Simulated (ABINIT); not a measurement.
An input for ABINIT 10.8.3 (Mg2Si (Fm-3m)):

```
acell 3*1.0 Angstrom
rprim 
  -0.000000000000 3.175000000000 3.175000000000
  3.175000000000 -0.000000000000 3.175000000000
  3.175000000000 3.175000000000 -0.000000000000
ntypat 2
znucl 12 14
natom 3
typat 1 1 2
xred 
  0.250000000000 0.250000000000 0.250000000000
  0.750000000000 0.750000000000 0.750000000000
  0.000000000000 0.000000000000 0.000000000000
pp_dirpath "pseudos"
pseudos "Mg.upf, Si.upf"
ecut 38
ngkpt 4 4 4
nshiftk 1
shiftk 0 0 0
kptopt 1
chksymbreak 0
istwfk *1
occopt 1
irdwfk 1
optdriver 4
nband 232
gwcalctyp 2
ecutsigx 38
symsigma 1
nkptgw 8
kptgw 
  0.0000000000 0.0000000000 0.0000000000
  0.2500000000 0.0000000000 0.0000000000
  0.5000000000 0.0000000000 0.0000000000
  0.2500000000 0.2500000000 0.0000000000
  0.5000000000 0.2500000000 0.0000000000
  -0.2500000000 0.2500000000 0.0000000000
  0.5000000000 0.5000000000 0.0000000000
  -0.2500000000 0.5000000000 0.2500000000
bdgw 
  9 16
  9 16
  9 16
  9 16
  9 16
  9 16
  9 16
  9 16
ecuteps 6.6
irdscr 1
indata_prefix "in"
outdata_prefix "out"
tmpdata_prefix "tmp"
```

```sh
OMP_NUM_THREADS=1 mpirun -n 4 abinit run.abi > log
```

How long will it take on 4 MPI ranks of Arm Neoverse V1, shared host, and how much memory?

It took 3.8 min; on shared hardware allow 1.9 min to 7.7 min. Peak host memory was 2.8 GiB.

[Paths, hosts, dates, memory and timing lines, banners, echoed tables and standing remarks are left out of the program output.]

[Logs are printed without paths, hosts, clocks, repeated set-up lines and the standing remarks that a program may print on its own settings, such as how far it seeks lower states.]

[Runs of the session that timed out or met a known fault of the program may be left out.]

[Hosts, paths, dates, database ids (printed as entryN), source tags and the programs' standing remarks are cut or masked in the printed files.]

[G0W0 gaps are taken among the corrected bands and points alone; a level outside them can change the order at an edge.]

[Where the unnamed code stands beside ABINIT at settings called matched, ABINIT's density can come from a denser mesh and the files from another edition; pairs whose starting gaps differed by over 0.03 eV were left out, so agreement reads better than it is.]
